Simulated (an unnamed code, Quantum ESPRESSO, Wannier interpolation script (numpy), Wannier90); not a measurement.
# Spin Hall response of HfBe2, part 2 of 3

How well does HfBe2 turn a charge current into a spin current?

Quantum ESPRESSO and Wannier90; PBE, plane waves, spinors with spin–orbit coupling; Wannier interpolation.

So far. Step 2 (The state with spin–orbit coupling): The run, held to time reversal, converged; its Fermi energy lies at 10.74 eV on this program's zero.

**7. Check of the interpolation**

Level of this step: PBE plane-wave DFT on spinors with spin-orbit coupling, PseudoDojo norm-conserving fully relativistic potentials; Wannier interpolation (Wannier90).

Before any sum the model is held against the path.

The input, w.win:

```
(the same file with)
geninterp = true
```

Command:

```
$ OMP_NUM_THREADS=1 postw90.x w > geninterp.out
```

The log of the run:

```text
[excerpt: banners, tables of k-points and intermediate centres left out]
                                    SYSTEM
                                    ------
                              Lattice Vectors (Ang)
                    a_1     3.779501   0.000000   0.000000
                    a_2    -1.889751   3.273144   0.000000
                    a_3     0.000000   0.000000   3.169958
                   Unit Cell Volume:      39.21509  (Ang^3)
                        Reciprocal-Space Vectors (Ang^-1)
                    b_1     1.662438   0.959809  -0.000000
                    b_2     0.000000   1.919618   0.000000
                    b_3     0.000000  -0.000000   1.982104
 *----------------------------------------------------------------------------*
 |   Site       Fractional Coordinate          Cartesian Coordinate (Ang)     |
 +----------------------------------------------------------------------------+
 | hf   1   0.00000   0.00000   0.00000   |    0.00000   0.00000   0.00000    |
 | be   1   0.33333   0.66667   0.50000   |   -0.00000   2.18210   1.58498    |
 | be   2   0.66667   0.33333   0.50000   |    1.88975   1.09105   1.58498    |
 *----------------------------------------------------------------------------*
 *-------------------------------- POSTW90 -----------------------------------*
 |  Number of Wannier Functions               :                34             |
 |  Number of electrons per state             :                 1             |
 |  Scissor shift applied to conduction bands :             0.000             |
 |  Number of valence bands                   :       not defined             |
 |  Fermi energy (eV)                         :             0.000             |
 |  Output verbosity (1=low, 5=high)          :                 1             |
[... cut ...]
 *----------------------------------------------------------------------------*
 *----------------------------------------------------------------------------*
 *------------------------Generic Band Interpolation--------------------------*
 |  Compute Properties at given k-points      :                 T             |
 |  Calculate band gradients                  :                 F             |
 |  Write data into a single file             :                 T             |
 *----------------------------------------------------------------------------*
 *---------------------------------- K-MESH ----------------------------------*
 +----------------------------------------------------------------------------+
 |                    Distance to Nearest-Neighbour Shells                    |
 |                    ------------------------------------                    |
 |          Shell             Distance (Ang^-1)          Multiplicity         |
 |          -----             -----------------          ------------         |
 +----------------------------------------------------------------------------+
 | The b-vectors are chosen automatically                                     |
 | The following shells are used:                       1,  2                 |
 +----------------------------------------------------------------------------+
 |                        Shell   # Nearest-Neighbours                        |
 |                        -----   --------------------                        |
 |                          1               6                                 |
 |                          2               2                                 |
 +----------------------------------------------------------------------------+
 | Completeness relation is fully satisfied [Eq. (B1), PRB 56, 12847 (1997)]  |
 +----------------------------------------------------------------------------+
 |                  b_k Vectors (Ang^-1) and Weights (Ang^2)                  |
 |                  ----------------------------------------                  |
 |            No.         b_k(x)      b_k(y)      b_k(z)        w_b           |
 |            ---        --------------------------------     --------        |
 +----------------------------------------------------------------------------+
 |                           b_k Directions (Ang^-1)                          |
 |                           -----------------------                          |
 |            No.           x           y           z                         |
 |            ---        --------------------------------                     |
 +----------------------------------------------------------------------------+
 Reading restart information from file w.chk :
 written on   at 21:11:08 ... done
 *---------------------------------------------------------------------------*
 |                      Generic Band Interpolation routines                  |
 *---------------------------------------------------------------------------*
 |                                All done.                                  |
 *---------------------------------------------------------------------------*
 *===========================================================================*
 *===========================================================================*
 All done: postw90 exiting
```

Wannier model against the run's bands. The electronic bands at the labelled points (eV, zero at the Fermi level; # counts the bands kept):

```
  point     #3     #4     #5     #6     #7     #8     #9    #10
      Γ  -1.06  -1.06  -0.91  -0.91  -0.37  -0.37   3.79   3.79
halfway  -2.29  -2.29  -0.47  -0.47  -0.43  -0.43   2.19   2.19
      M  -4.08  -4.08  -0.89  -0.89   0.17   0.17   1.55   1.55
halfway  -4.00  -4.00  -2.14  -2.14   1.26   1.26   1.78   1.78
      K  -3.86  -3.86  -3.54  -3.54   2.10   2.10   2.55   2.55
halfway  -2.42  -2.42  -1.27  -1.27   0.24   0.24   2.09   2.09
      Γ  -1.06  -1.06  -0.91  -0.91  -0.37  -0.37   3.79   3.79
halfway  -1.30  -1.30  -0.24  -0.24  -0.07  -0.07   1.61   1.61
      A  -3.96  -3.96   0.42   0.42   0.54   0.54   1.70   1.70
halfway  -3.62  -3.62  -0.96  -0.96  -0.86  -0.86   0.20   0.20
      L  -1.93  -1.93  -1.69  -1.69  -1.67  -1.67  -0.63  -0.63
```

The same for DFT:

```
point     #3     #4     #5     #6     #7     #8     #9    #10
    Γ  -1.06  -1.06  -0.91  -0.91  -0.37  -0.37   3.79   3.79
    M  -4.08  -4.08  -0.89  -0.89   0.17   0.17   1.55   1.55
    K  -3.88  -3.88  -3.56  -3.56   2.04   2.04   2.44   2.44
    Γ  -1.06  -1.06  -0.91  -0.91  -0.37  -0.37   3.79   3.79
    A  -3.96  -3.96   0.42   0.42   0.54   0.54   1.70   1.70
    L  -1.93  -1.93  -1.69  -1.69  -1.67  -1.67  -0.63  -0.63
```

Read from the output:

* miss along the path near the Fermi energy, r.m.s.: 0.0259 eV
* miss along the path near the Fermi energy, largest: 0.1067 eV

**8. Berry-phase sums**

Now the model is summed over the zone. Several meshes show the convergence; the finer ones use the symmetry of the state to skip equivalent points.

A script takes Wannier90's subspace and gauge as they are, with no iterations of its own, and reads the exact spin matrices. Pairs of states closer than 0.02 eV are damped in the spin and orbital sums (the key broadening serves the optics alone). Meshes are rounded to multiples of the Wannier mesh, and the results are averaged over the point group, which imposes its zeros and equalities. The key l_leaves_out drops the listed p shells from the orbital operator. 

The input, berry.in:

```
seed = w
model = wannier90
reduce_mesh = true
fermi_energy = 10.74005
temperature = 300
threads = 4
electrons = 8
meshes = 24 24 24  52 52 52  76 76 76
outer_window = 2.54 46.69
frozen_window = 2.54 13.74
l_leaves_out = 2 5 7  # p shells of the metals
broadening = 0.1
```

Command:

```
$ python berry.py berry.in
```

The log of the run:

```text
Wannier interpolation of Berry-phase quantities

 bands 70, functions 34, k-points 64 (4 4 4), neighbours 8
 states in the outer window: 62 to 66; frozen: 8 to 16
 subspace: Omega_I = 28.7505 A^2 [...]; least singular value of the projections 6.97e-02; [...]; share on the trial orbitals 0.9687
 total spread 50.1750 A^2
   n      centre (A)                     spread (A^2)
   1    0.0000    0.0000    0.0000     2.3873
   2    0.0000    0.0000    0.0000     2.3873
   3    0.0000    0.0000    0.0000     2.5352
   4    0.0000    0.0000    0.0000     2.5352
   5    0.0000    0.0000    0.0000     2.5358
   6    0.0000    0.0000    0.0000     2.5358
[...]
sums are averaged over 48 operations of the point group (24 with time reversal)
 Fermi level of the model for 8 electrons at 300 K: 10.7603 eV (+20 meV from the typed one)
 model ready after 5 s

 anomalous Hall conductivity at the Fermi level (S/cm)
   mesh            T = 0: yz          zx          xy    |  T: yz          zx          xy       seconds   points summed
   24   24   24          0.0         0.0         0.0  |         0.0         0.0         0.0       9.6     13824
   52   52   52          0.0         0.0         0.0  |         0.0         0.0         0.0       6.6      9408
   76   76   76          0.0         0.0         0.0  |         0.0         0.0         0.0      17.4     25600
 mesh 24 24 24: spin Hall z:xy x:yz y:zx    -132.3    -193.8    -421.9; orbital    1823.7    2001.2    2299.8; Nernst   0.000   0.000   0.000
 mesh 52 52 52: spin Hall z:xy x:yz y:zx    -132.4    -202.4    -384.9; orbital    1831.2    2001.1    2286.1; Nernst   0.000   0.000   0.000
 mesh 76 76 76: spin Hall z:xy x:yz y:zx    -132.6    -201.3    -404.1; orbital    1828.6    2001.1    2289.6; Nernst   0.000   0.000   0.000
 largest part removed by the averaging on the shifted mesh 24 24 24 (noise of model and mesh): ahc 0, shc 12, ohc 2

 at the Fermi level, T = 300 K: states below 8.000, density of states 1.634 /eV a cell
[...]
plasma energies xx yy zz (eV):    4.737    4.737    5.940
[...]
spin Hall conductivity ((hbar/e) S/cm); rows current, columns field
   x         0.0        0.0        0.0
             0.0        0.0     -201.3
             0.0      404.1        0.0
   y         0.0        0.0      201.3
             0.0        0.0        0.0
          -404.1        0.0        0.0
   z         0.0     -132.6        0.0
           132.6        0.0        0.0
             0.0        0.0        0.0
 orbital (atom-centred) Hall conductivity ((hbar/e) S/cm); rows current, columns field
   x         0.0        0.0        0.0
             0.0        0.0     2001.1
             0.0    -2289.6        0.0
   y         0.0        0.0    -2001.1
             0.0        0.0        0.0
          2289.6        0.0        0.0
   z         0.0     1828.6        0.0
         -1828.6        0.0        0.0
             0.0        0.0        0.0
[...]
done after 39 s
```

The job ended after 39 s (4 threads; peak memory 0.36 GiB).

Counting electrons on the dense mesh moves the Fermi energy by +20 meV from the typed one; the mesh and smearing of the self-consistent run and the miss of the model all enter. All sums of the script use the moved value.

The model follows the run's bands within 1.5 eV of the Fermi energy to 26 meV r.m.s. and 107 meV at worst, inside the 50 and 400 meV that were set as limits.

On the meshes from coarse to fine the spin Hall component z:xy at 300 K reads -132, -132 and -133 (hbar/e) S/cm. The last step changes it by under 1 %, so at the Fermi energy the sum has settled for this model.

T = 300 K, mesh [76, 76, 76]. Spin Hall conductivity against shift of the Fermi energy, zero at the neutral filling; values in (hbar/e) S/cm:

| shift of the Fermi energy (eV) | z:xy | x:yz | y:zx |
| --- | --- | --- | --- |
| -1.50 | 159 | 162 | 198 |
| -1.40 | 254 | 224 | 288 |
| -1.30 | 404 | 296 | 403 |
| -1.20 | 521 | 358 | 494 |
| -1.10 | 456 | 420 | 546 |
| -1.00 | 264 | 505 | 634 |
| -0.90 | -22.5 | 578 | 762 |
| -0.80 | -183 | 607 | 858 |
| -0.65 | -110 | 614 | 748 |
| -0.55 | 87.7 | 470 | 419 |
| -0.45 | 441 | 365 | 183 |
| -0.35 | 14.7 | 72.6 | -157 |
| -0.25 | -162 | -128 | -377 |
| -0.15 | -167 | -195 | -434 |
| -0.05 | -145 | -208 | -426 |
| 0.00 | -133 | -201 | -404 |
| 0.05 | -121 | -189 | -382 |
| 0.15 | -99.6 | -161 | -328 |
| 0.25 | -86.8 | -139 | -284 |
| 0.35 | -87.4 | -129 | -251 |
| 0.45 | -99.7 | -131 | -226 |
| 0.55 | -113 | -138 | -206 |
| 0.65 | -127 | -150 | -205 |
| 0.80 | -194 | -171 | -224 |
| 0.90 | -243 | -190 | -228 |
| 1.00 | -355 | -222 | -271 |
| 1.10 | -526 | -275 | -333 |
| 1.20 | -640 | -322 | -391 |
| 1.30 | -714 | -372 | -459 |
| 1.40 | -756 | -436 | -538 |
| 1.50 | -775 | -516 | -630 |

The orbital current is built from atom-centred L of d and f shells and p of p-block atoms; its size, and at times its sign, hang on that choice and on the model.

T = 300 K, mesh [76, 76, 76]. Orbital Hall conductivity against shift of the Fermi energy, zero at the neutral filling; values in (hbar/e) S/cm:

```
shift of the Fermi energy (eV)  z:xy  x:yz  y:zx
                         -1.50  2717  3700  1792
                         -1.40  2798  3784  1899
                         -1.35  2842  3802  1977
                         -1.25  3022  3790  2218
                         -1.20  3173  3766  2386
                         -1.10  3472  3692  2653
                         -1.00  3652  3601  2824
                         -0.95  3713  3572  2891
                         -0.85  3817  3538  2990
                         -0.75  3906  3489  3042
                         -0.70  3972  3440  3052
                         -0.60  3847  2988  3122
                         -0.55  3548  2612  3334
                         -0.45  3271  2217  3683
                         -0.35  2705  2089  4032
                         -0.30  2483  2049  3833
                         -0.20  2208  1988  3110
                         -0.10  2003  1977  2595
                         -0.05  1913  1985  2419
                          0.00  1829  2001  2290
                          0.05  1750  2023  2199
                          0.10  1682  2048  2139
                          0.20  1595  2099  2102
                          0.30  1581  2148  2151
                          0.35  1592  2170  2188
                          0.45  1632  2213  2280
                          0.55  1692  2253  2373
                          0.60  1726  2273  2419
                          0.70  1799  2310  2509
                          0.75  1839  2329  2550
                          0.85  1923  2365  2631
                          0.95  2020  2400  2712
                          1.00  2077  2419  2756
                          1.10  2197  2457  2843
                          1.20  2280  2492  2904
                          1.25  2314  2509  2930
                          1.35  2379  2540  2976
                          1.40  2412  2556  2998
                          1.50  2492  2584  3046
```

[end of part 2 of 3]

[Logs and program files are shortened in this print: banners, set-up blocks, solver, clock and traceback lines can be left out without a mark of their own.]

[Logs are printed without paths, hosts, clocks, repeated set-up lines and the standing remarks that a program may print on its own settings, such as how far it seeks lower states.]

[Hosts, paths, dates, database ids (printed as entryN), source tags and the programs' standing remarks are cut or masked in the printed files.]

[Where a cell is said to come from a database of computed structures, the database is the Materials Project.]

[Lattice constants of own cells that a recipe calls measured were typed without a cited source.]

[This study's Quantum ESPRESSO runs used version 7.5.]
